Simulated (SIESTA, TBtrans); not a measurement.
# Transport through 1,2-ethanedithiolate between adatoms on two Au(111) faces, 3 x 3 cell, first of a series, part 3 of 4

The experiment to be met: the medium class of break-junction conductances of alkanedithiols on gold decays with β = 0.94 ± 0.05 per methylene group (Charge transport in single Au|alkanedithiol|Au junctions (2008), arXiv 0802.2407). Aim: the trend of the conductance over a series that starts from 1,2-ethanedithiolate between adatoms on two Au(111) faces, 3 x 3 cell. The current runs along the third cell vector; the first and last atoms are layers of the leads.

SIESTA 5.4.2 and TBtrans 5.4.2; LDA, numerical atomic orbitals (DZP, SZP on the leads), PseudoDojo norm-conserving files converted to PSML; Green functions with half-infinite leads (the session's first sound run).

So far, conductance (G₀): step 4 (T(E) at 0 V, 82 atoms, case carbon atoms 2) 0.0778. Also open channels of the lead: step 4 7.69.

## 5. Self-consistent junction, 0 V, 85 atoms, case carbon atoms 3

This step: LDA, numerical atomic orbitals (DZP, SZP on the leads), PseudoDojo norm-conserving files converted to PSML; periodic run of the junction (SIESTA 5.4.2).

System of this step: 1,3-propanedithiolate between adatoms on two Au(111) faces, 3 x 3 cell. The cell holds 85 atoms: 74 Au, 2 S, 6 H and 3 C. Its edges and angles: a = 8.846 Å, b = 8.846 Å, c = 27.503 Å, α = 90.0°, β = 90.0°, γ = 60.0°. Regions: left electrode layer, 27 atoms (27 Au); scattering region, 31 atoms (20 Au, 2 S, 6 H and 3 C); right electrode layer, 27 atoms (27 Au). The structure's axis is c.

Changed here: carbon atoms 3.

The input, DEV.fdf:

```
SystemLabel DEV
NumberOfAtoms 85
NumberOfSpecies 4
%block ChemicalSpeciesLabel
  1 79 Au
  2 16 S
  3 1 H
  4 6 C
%endblock ChemicalSpeciesLabel
LatticeConstant 1.0 Ang
%block LatticeVectors
  8.845906 0.000000 0.000000
  4.422953 7.660779 0.000000
  0.000000 0.000000 27.503101
%endblock LatticeVectors
AtomicCoordinatesFormat Ang
%block AtomicCoordinatesAndAtomicSpecies
  0.000000 0.000000 1.203775 1
  1.474318 2.553593 1.203775 1
  2.948635 5.107186 1.203775 1
  2.948635 0.000000 1.203775 1
  4.422953 2.553593 1.203775 1
  5.897271 5.107186 1.203775 1
  5.897271 0.000000 1.203775 1
  7.371588 2.553593 1.203775 1
  8.845906 5.107186 1.203775 1
  1.474318 0.851198 3.611326 1
  2.948635 3.404791 3.611326 1
  4.422953 5.958384 3.611326 1
  4.422953 0.851198 3.611326 1
  5.897271 3.404791 3.611326 1
  7.371588 5.958384 3.611326 1
  7.371588 0.851198 3.611326 1
  8.845906 3.404791 3.611326 1
  10.320223 5.958384 3.611326 1
  2.948635 1.702395 6.018877 1
  4.422953 4.255988 6.018877 1
  5.897271 6.809581 6.018877 1
  5.897271 1.702395 6.018877 1
  7.371588 4.255988 6.018877 1
  8.845906 6.809581 6.018877 1
  8.845906 1.702395 6.018877 1
  10.320223 4.255988 6.018877 1
  11.794541 6.809581 6.018877 1
  4.422953 2.553593 8.185672 1
  4.305068 4.865206 8.591642 2
  6.194256 4.929006 10.066983 3
  5.306570 6.462196 10.070750 3
  5.194102 5.373473 10.090942 4
  3.434395 5.376085 11.343997 3
  4.324349 3.843577 11.343999 3
  4.439832 4.935273 11.343999 4
  5.194099 5.373474 12.597056 4
  5.306566 6.462197 12.617249 3
  6.194254 4.929008 12.621018 3
  4.305063 4.865205 14.096355 2
  4.422953 2.553593 14.502328 1
  1.474318 0.851198 16.669123 1
  2.948635 3.404791 16.669123 1
  4.422953 5.958384 16.669123 1
  4.422953 0.851198 16.669123 1
  5.897271 3.404791 16.669123 1
  7.371588 5.958384 16.669123 1
  7.371588 0.851198 16.669123 1
  8.845906 3.404791 16.669123 1
  10.320223 5.958384 16.669123 1
  2.948635 1.702395 19.076674 1
  4.422953 4.255988 19.076674 1
  5.897271 6.809581 19.076674 1
  5.897271 1.702395 19.076674 1
  7.371588 4.255988 19.076674 1
  8.845906 6.809581 19.076674 1
  8.845906 1.702395 19.076674 1
  10.320223 4.255988 19.076674 1
  11.794541 6.809581 19.076674 1
  0.000000 0.000000 21.484224 1
  1.474318 2.553593 21.484224 1
  2.948635 5.107186 21.484224 1
  2.948635 0.000000 21.484224 1
  4.422953 2.553593 21.484224 1
  5.897271 5.107186 21.484224 1
  5.897271 0.000000 21.484224 1
  7.371588 2.553593 21.484224 1
  8.845906 5.107186 21.484224 1
  1.474318 0.851198 23.891775 1
  2.948635 3.404791 23.891775 1
  4.422953 5.958384 23.891775 1
  4.422953 0.851198 23.891775 1
  5.897271 3.404791 23.891775 1
  7.371588 5.958384 23.891775 1
  7.371588 0.851198 23.891775 1
  8.845906 3.404791 23.891775 1
  10.320223 5.958384 23.891775 1
  2.948635 1.702395 26.299326 1
  4.422953 4.255988 26.299326 1
  5.897271 6.809581 26.299326 1
  5.897271 1.702395 26.299326 1
  7.371588 4.255988 26.299326 1
  8.845906 6.809581 26.299326 1
  8.845906 1.702395 26.299326 1
  10.320223 4.255988 26.299326 1
  11.794541 6.809581 26.299326 1
%endblock AtomicCoordinatesAndAtomicSpecies
XC.Functional LDA
XC.Authors PW92
PAO.BasisSize DZP
PAO.EnergyShift 0.01 Ry
PAO.SplitNorm 0.15
Mesh.Cutoff 300 Ry
ElectronicTemperature 300 K
Spin non-polarized
MaxSCFIterations 200
SCF.MustConverge true
SCF.DM.Tolerance 0.0001
SCF.H.Tolerance 0.001 eV
SCF.Mixer.Method Pulay
SCF.Mixer.Weight 0.05
SCF.Mixer.History 10
WriteMullikenPop 1
%block PAO.BasisSizes
  Au SZP
%endblock PAO.BasisSizes
%block kgrid.MonkhorstPack
  4 0 0 0.0
  0 4 0 0.0
  0 0 2 0.0
%endblock kgrid.MonkhorstPack
%block TS.Elecs
  Left
  Right
%endblock TS.Elecs
%block TS.Elec.Left
  HS ELEC.TSHS
  chemical-potential Left
  semi-inf-direction -A3
  electrode-position 1
  bulk false
  Eta 0.0001 eV
  Out-of-core true
  tbt.Out-of-core false
%endblock TS.Elec.Left
%block TS.Elec.Right
  HS ELEC.TSHS
  chemical-potential Right
  semi-inf-direction +A3
  electrode-position end -1
  bulk false
  Eta 0.0001 eV
  Out-of-core true
  tbt.Out-of-core false
%endblock TS.Elec.Right
%block TS.ChemPots
  Left
  Right
%endblock TS.ChemPots
%block TS.ChemPot.Left
  mu V/2
  contour.eq
    begin
      C-Left
      T-Left
    end
%endblock TS.ChemPot.Left
%block TS.Contour.C-Left
  part circle
  from -130.0 eV + V/2 to -10 kT + V/2
  points 40
  method g-legendre
%endblock TS.Contour.C-Left
%block TS.Contour.T-Left
  part tail
  from prev to inf
  points 10
  method g-fermi
%endblock TS.Contour.T-Left
%block TS.ChemPot.Right
  mu -V/2
  contour.eq
    begin
      C-Right
      T-Right
    end
%endblock TS.ChemPot.Right
%block TS.Contour.C-Right
  part circle
  from -130.0 eV - V/2 to -10 kT - V/2
  points 40
  method g-legendre
%endblock TS.Contour.C-Right
%block TS.Contour.T-Right
  part tail
  from prev to inf
  points 10
  method g-fermi
%endblock TS.Contour.T-Right
TS.Elecs.Neglect.Principal true
TS.Contours.Eq.Pole 2.5 eV
%block TS.Contours.nEq
  neq
%endblock TS.Contours.nEq
%block TS.Contour.nEq.neq
  part line
  from -|V|/2 - 5 kT to |V|/2 + 5 kT
  delta 0.02 eV
  method mid-rule
%endblock TS.Contour.nEq.neq
SaveElectrostaticPotential true
DM.UseSaveDM true
SolutionMethod diagon
TS.HS.Save true
```

Started as:

```bash
$ OMP_NUM_THREADS=1 mpirun -n 8 siesta DEV.fdf > s1.scf0.out
```

What it wrote:

```text
[...]
initatomlists: Number of atoms, orbitals, and projectors:     85  1057  1940
siesta: k-grid: Number of k-points = 23
Attempting to read DM from file... Failed...
InitMesh: MESH = 80 x 80 x 288 = 1843200
[...]
iscf     Eharris(eV)        E_KS(eV)     FreeEng(eV)     dDmax    Ef(eV) dHmax(eV)
[...]
scf:   22  -298155.353301  -298155.353299  -298155.420248  0.000260 -2.587505  0.002485
   scf:   23  -298155.353301  -298155.353300  -298155.420249  0.000024 -2.587556  0.001968
   scf:   24  -298155.353297  -298155.353299  -298155.420250  0.000027 -2.587627  0.001730
   scf:   25  -298155.353290  -298155.353294  -298155.420251  0.000054 -2.587642  0.000899
[...]
SCF Convergence by DM+H criterion
max |DM_out - DM_in|         :     0.0000540947
max |H_out - H_in|      (eV) :     0.0008985447
SCF cycle converged after 25 iterations
siesta:         Total = -298155.353294
siesta:         Fermi =      -2.587642
dhscf: Vacuum level (max, mean) =    1.812536    1.367826 eV
Job completed
```

It took 17 min on 8 MPI ranks of Arm Neoverse N1, shared host; peak memory 2.1 GiB.

The largest force on an atom between the electrode layers is 1.9 eV/Å, so this geometry lies well off its minimum at this level.

## 6. Transmission at zero bias, 85 atoms, case carbon atoms 3

This step: LDA, numerical atomic orbitals (DZP, SZP on the leads), PseudoDojo norm-conserving files converted to PSML; Hamiltonian of the periodic cell between leads' self-energies (TBtrans 5.4.2).

The input, TBT.fdf:

```
TS.Voltage 0 eV
TBT.HS DEV.TSHS
%block TBT.k
  4 0 0 0.0
  0 4 0 0.0
  0 0 1 0.0
%endblock TBT.k
%block TBT.Contour.line
  from -1.02 eV to 1.02 eV
  delta 0.04 eV
  method mid-rule
%endblock TBT.Contour.line
TBT.T.Bulk true
TBT.DOS.Gf true
TBT.T.Eig 3
TBT.Elecs.Eta 0.0001 eV
%include DEV.fdf
```

Started as:

```bash
$ OMP_NUM_THREADS=1 mpirun -n 8 tbtrans TBT.fdf > s1.tbt0.out
```

What it wrote:

```text
[set-up: chosen lines alone; mixer, timer, moment and ruler lines and repeats of a warning are left out throughout]
                           *  WELCOME TO TBtrans  *
reinit: Reading from file TBT.fdf
reinit: System Label: DEV
tbt: Number of transport k-points = 10
tbt: Electronic temperature (reference)             =  300.0000 K
tbt: No applied bias
tbt:           >> Electrodes <<
tbt: >> Left
tbt:   Chemical shift                               =    0.000000 eV
tbt:   Electronic temperature                       =  300.000000 K
[...]
tbt:   Electronic temperature                       =  300.000000 K
tbt:   Electrode self-energy imaginary Eta          =  0.1000E-03 eV
ts:              >> TBtrans contour <<
 Left principal cell is perfect!
 Right principal cell is perfect!
Region (31): [A]-device
  [ 28 -- 58 ]
  [ 1 -- 27 ]
  [ 28 -- 35 ]
  [ 59 -- 85 ]
  [ 41 -- 58 ]
Region (3): [TRI] device region
tbt: [memory] sum of electrode and sparse: 28.701 MB
tbt: Estimated file size of DEV.TBT.nc: 2.080 MB
[...]
Currents (ensure entire Fermi function window):
Left -> Right, V [V] / I [A]:  0.00000     V /  0.00000     A
Left -> Right, V [V] / P [W]:  0.00000     V /  0.00000     W
```

It took 8.3 min on 8 MPI ranks; peak memory 0.79 GiB.

One spin. Table of transmission by energy, zero at the Fermi level:

```csv
energy (eV),transmission
-1.000,0.719
-0.920,0.691
-0.880,0.657
-0.800,0.556
-0.720,0.434
-0.640,0.316
-0.600,0.269
-0.520,0.194
-0.440,0.141
-0.360,0.108
-0.320,0.0955
-0.240,0.0803
-0.160,0.0724
-0.120,0.0691
-0.040,0.0623
0.000,0.0577
0.040,0.0535
0.120,0.0442
0.160,0.0389
0.240,0.0420
0.320,0.0524
0.360,0.0556
0.400,0.0561
0.440,0.0544
0.520,0.0487
0.600,0.0429
0.640,0.0404
0.720,0.0364
0.800,0.0332
0.880,0.0307
0.920,0.0297
1.000,0.0280
```

The conductance is 0.0577 G0, 26 % under that of the case carbon atoms 2. The largest eigenchannels at the Fermi level pass 0.054 and 0.0029 (means over the transverse mesh). The thermopower is positive, since T(E) falls through the Fermi level.

## 7. Self-consistent junction, 0 V, 88 atoms, case carbon atoms 4

This step: LDA, numerical atomic orbitals (DZP, SZP on the leads), PseudoDojo norm-conserving files converted to PSML; periodic run of the junction (SIESTA 5.4.2).

System of this step: 1,4-butanedithiolate between adatoms on two Au(111) faces, 3 x 3 cell. The cell holds 88 atoms: 74 Au, 2 S, 8 H and 4 C. Cell: a = 8.846 Å, b = 8.846 Å, c = 30.423 Å, α = 90.0°, β = 90.0°, γ = 60.0°. Regions: left electrode layer, 27 atoms (27 Au); scattering region, 34 atoms (20 Au, 2 S, 8 H and 4 C); right electrode layer, 27 atoms (27 Au). The structure's axis is c.

Changed here: carbon atoms 4.

DEV.fdf, as its differences from that of step 5:

```diff
@@ -1,3 +1,3 @@
 SystemLabel DEV
-NumberOfAtoms 85
+NumberOfAtoms 88
 NumberOfSpecies 4
@@ -13,3 +13,3 @@
   4.422953 7.660779 0.000000
-  0.000000 0.000000 27.503101
+  0.000000 0.000000 30.422628
 %endblock LatticeVectors
@@ -45,59 +45,62 @@
   4.422953 2.553593 8.185672 1
-  4.305068 4.865206 8.591642 2
-  6.194256 4.929006 10.066983 3
-  5.306570 6.462196 10.070750 3
-  5.194102 5.373473 10.090942 4
-  3.434395 5.376085 11.343997 3
-  4.324349 3.843577 11.343999 3
-  4.439832 4.935273 11.343999 4
-  5.194099 5.373474 12.597056 4
-  5.306566 6.462197 12.617249 3
-  6.194254 4.929008 12.621018 3
-  4.305063 4.865205 14.096355 2
-  4.422953 2.553593 14.502328 1
-  1.474318 0.851198 16.669123 1
-  2.948635 3.404791 16.669123 1
-  4.422953 5.958384 16.669123 1
-  4.422953 0.851198 16.669123 1
-  5.897271 3.404791 16.669123 1
-  7.371588 5.958384 16.669123 1
-  7.371588 0.851198 16.669123 1
-  8.845906 3.404791 16.669123 1
-  10.320223 5.958384 16.669123 1
-  2.948635 1.702395 19.076674 1
-  4.422953 4.255988 19.076674 1
-  5.897271 6.809581 19.076674 1
-  5.897271 1.702395 19.076674 1
-  7.371588 4.255988 19.076674 1
-  8.845906 6.809581 19.076674 1
-  8.845906 1.702395 19.076674 1
-  10.320223 4.255988 19.076674 1
-  11.794541 6.809581 19.076674 1
-  0.000000 0.000000 21.484224 1
-  1.474318 2.553593 21.484224 1
-  2.948635 5.107186 21.484224 1
-  2.948635 0.000000 21.484224 1
-  4.422953 2.553593 21.484224 1
-  5.897271 5.107186 21.484224 1
-  5.897271 0.000000 21.484224 1
-  7.371588 2.553593 21.484224 1
-  8.845906 5.107186 21.484224 1
-  1.474318 0.851198 23.891775 1
-  2.948635 3.404791 23.891775 1
-  4.422953 5.958384 23.891775 1
-  4.422953 0.851198 23.891775 1
-  5.897271 3.404791 23.891775 1
-  7.371588 5.958384 23.891775 1
-  7.371588 0.851198 23.891775 1
-  8.845906 3.404791 23.891775 1
-  10.320223 5.958384 23.891775 1
-  2.948635 1.702395 26.299326 1
-  4.422953 4.255988 26.299326 1
-  5.897271 6.809581 26.299326 1
-  5.897271 1.702395 26.299326 1
-  7.371588 4.255988 26.299326 1
-  8.845906 6.809581 26.299326 1
-  8.845906 1.702395 26.299326 1
-  10.320223 4.255988 26.299326 1
-  11.794541 6.809581 26.299326 1
+  3.515896 1.126383 9.817449 2
+  2.659760 2.851082 11.248550 3
+  3.220929 1.926968 11.419717 4
+  5.161598 2.881364 11.503980 3
+  2.600942 1.260963 12.028206 3
+  4.542655 2.220698 12.124200 4
+  5.104682 1.290115 12.273971 3
+  3.741228 3.817096 13.333553 3
+  4.303249 2.886510 13.483325 4
+  6.244965 3.846239 13.579327 3
+  3.684301 2.225847 14.103543 3
+  5.624976 3.180233 14.187812 4
+  6.186141 2.256116 14.358975 3
+  5.330008 3.980810 15.790084 2
+  4.422953 2.553593 17.421855 1
+  1.474318 0.851198 19.588650 1
+  2.948635 3.404791 19.588650 1
+  4.422953 5.958384 19.588650 1
+  4.422953 0.851198 19.588650 1
+  5.897271 3.404791 19.588650 1
+  7.371588 5.958384 19.588650 1
+  7.371588 0.851198 19.588650 1
+  8.845906 3.404791 19.588650 1
+  10.320223 5.958384 19.588650 1
+  2.948635 1.702395 21.996201 1
+  4.422953 4.255988 21.996201 1
+  5.897271 6.809581 21.996201 1
+  5.897271 1.702395 21.996201 1
+  7.371588 4.255988 21.996201 1
+  8.845906 6.809581 21.996201 1
+  8.845906 1.702395 21.996201 1
+  10.320223 4.255988 21.996201 1
+  11.794541 6.809581 21.996201 1
+  0.000000 0.000000 24.403752 1
+  1.474318 2.553593 24.403752 1
+  2.948635 5.107186 24.403752 1
+  2.948635 0.000000 24.403752 1
+  4.422953 2.553593 24.403752 1
+  5.897271 5.107186 24.403752 1
+  5.897271 0.000000 24.403752 1
+  7.371588 2.553593 24.403752 1
+  8.845906 5.107186 24.403752 1
+  1.474318 0.851198 26.811302 1
+  2.948635 3.404791 26.811302 1
+  4.422953 5.958384 26.811302 1
+  4.422953 0.851198 26.811302 1
+  5.897271 3.404791 26.811302 1
+  7.371588 5.958384 26.811302 1
+  7.371588 0.851198 26.811302 1
+  8.845906 3.404791 26.811302 1
+  10.320223 5.958384 26.811302 1
+  2.948635 1.702395 29.218853 1
+  4.422953 4.255988 29.218853 1
+  5.897271 6.809581 29.218853 1
+  5.897271 1.702395 29.218853 1
+  7.371588 4.255988 29.218853 1
+  8.845906 6.809581 29.218853 1
+  8.845906 1.702395 29.218853 1
+  10.320223 4.255988 29.218853 1
+  11.794541 6.809581 29.218853 1
 %endblock AtomicCoordinatesAndAtomicSpecies
```

Started as:

```bash
$ OMP_NUM_THREADS=1 mpirun -n 8 siesta DEV.fdf > s2.scf0.out
```

What it wrote:

```text
[...]
initatomlists: Number of atoms, orbitals, and projectors:     88  1080  1958
siesta: k-grid: Number of k-points = 23
Attempting to read DM from file... Failed...
InitMesh: MESH = 80 x 80 x 320 = 2048000
[...]
iscf     Eharris(eV)        E_KS(eV)     FreeEng(eV)     dDmax    Ef(eV) dHmax(eV)
[...]
scf:   26  -298349.717987  -298349.717999  -298349.782752  0.000374 -2.923541  0.009329
   scf:   27  -298349.717996  -298349.718000  -298349.782759  0.000301 -2.923529  0.001708
   scf:   28  -298349.717983  -298349.717992  -298349.782761  0.000133 -2.923535  0.001086
   scf:   29  -298349.717990  -298349.717991  -298349.782762  0.000013 -2.923537  0.000583
[...]
SCF Convergence by DM+H criterion
max |DM_out - DM_in|         :     0.0000126909
max |H_out - H_in|      (eV) :     0.0005830270
SCF cycle converged after 29 iterations
siesta:         Total = -298349.717991
siesta:         Fermi =      -2.923537
dhscf: Vacuum level (max, mean) =    1.909725    1.584261 eV
Job completed
```

It took 21 min on 8 MPI ranks; peak memory 2.1 GiB.

The largest force on an atom between the electrode layers is 1.8 eV/Å, so this geometry lies well off its minimum at this level.

## 8. Transmission at zero bias, 88 atoms, case carbon atoms 4

This step: LDA, numerical atomic orbitals (DZP, SZP on the leads), PseudoDojo norm-conserving files converted to PSML; Hamiltonian of the periodic cell between leads' self-energies (TBtrans 5.4.2).

TBT.fdf is that of step 6.

Started as:

```bash
$ OMP_NUM_THREADS=1 mpirun -n 8 tbtrans TBT.fdf > s2.tbt0.out
```

What it wrote:

```text
[set-up: chosen lines alone; mixer, timer, moment and ruler lines and repeats of a warning are left out throughout]
                           *  WELCOME TO TBtrans  *
reinit: Reading from file TBT.fdf
reinit: System Label: DEV
tbt: Number of transport k-points = 10
tbt: Electronic temperature (reference)             =  300.0000 K
tbt: No applied bias
tbt:           >> Electrodes <<
tbt: >> Left
tbt:   Chemical shift                               =    0.000000 eV
tbt:   Electronic temperature                       =  300.000000 K
[...]
tbt:   Electronic temperature                       =  300.000000 K
tbt:   Electrode self-energy imaginary Eta          =  0.1000E-03 eV
ts:              >> TBtrans contour <<
 Left principal cell is perfect!
 Right principal cell is perfect!
Region (34): [A]-device
  [ 28 -- 61 ]
  [ 1 -- 27 ]
  [ 28 -- 35 ]
  [ 62 -- 88 ]
  [ 44 -- 61 ]
Region (4): [TRI] device region
tbt: [memory] sum of electrode and sparse: 28.504 MB
tbt: Estimated file size of DEV.TBT.nc: 2.125 MB
[...]
Currents (ensure entire Fermi function window):
Left -> Right, V [V] / I [A]:  0.00000     V /  0.00000     A
Left -> Right, V [V] / P [W]:  0.00000     V /  0.00000     W
```

Wall time 8.4 min (8 MPI ranks); peak memory 0.79 GiB.

One spin. The transmission by energy, zero at the Fermi level:

energy (eV), transmission and a bar:
```
   -1.000      0.042 #
   -0.960      0.038 #
   -0.880      0.032 #
   -0.840      0.030 #
   -0.800      0.028 #
   -0.720      0.029 #
   -0.680      0.033 #
   -0.640      0.039 #
   -0.560      0.071 ##
   -0.520      0.112 ###
   -0.440      0.430 #############
   -0.400      0.802 ########################
   -0.360      0.950 #############################
   -0.280      0.894 ###########################
   -0.240      0.988 ##############################
   -0.200      0.843 ##########################
   -0.120      0.206 ######
   -0.080      0.102 ###
   -0.040      0.055 ##
    0.000      0.030 #
    0.040      0.018 #
    0.080      0.011 
    0.120      0.008 
    0.200      0.004 
    0.240      0.003 
    0.280      0.003 
    0.360      0.003 
    0.400      0.003 
    0.440      0.002 
    0.520      0.001 
    0.560      0.001 
    0.640      0.001 
    0.680      0.001 
    0.720      0.001 
    0.800      0.001 
    0.840      0.001 
    0.880      0.001 
    0.960      0.000 
    1.000      0.000
```

The conductance is 0.0405 G0, 0.52 times that of the case carbon atoms 2. That is a thermal mean; T at the Fermi level itself gives 0.0299 G0. At the Fermi level one eigenchannel carries it, with T = 0.030 (means over the transverse mesh). The thermopower is positive, since T(E) falls through the Fermi level.

[end of part 3 of 4]

[Logs are printed without paths, hosts, clocks, repeated set-up lines and the standing remarks that a program may print on its own settings, such as how far it seeks lower states.]

[Hosts, paths, dates, database ids (printed as entryN), source tags and the programs' standing remarks are cut or masked in the printed files.]

[The hand estimate by Mott's formula is printed only where it lies within 25 % of the full integral.]
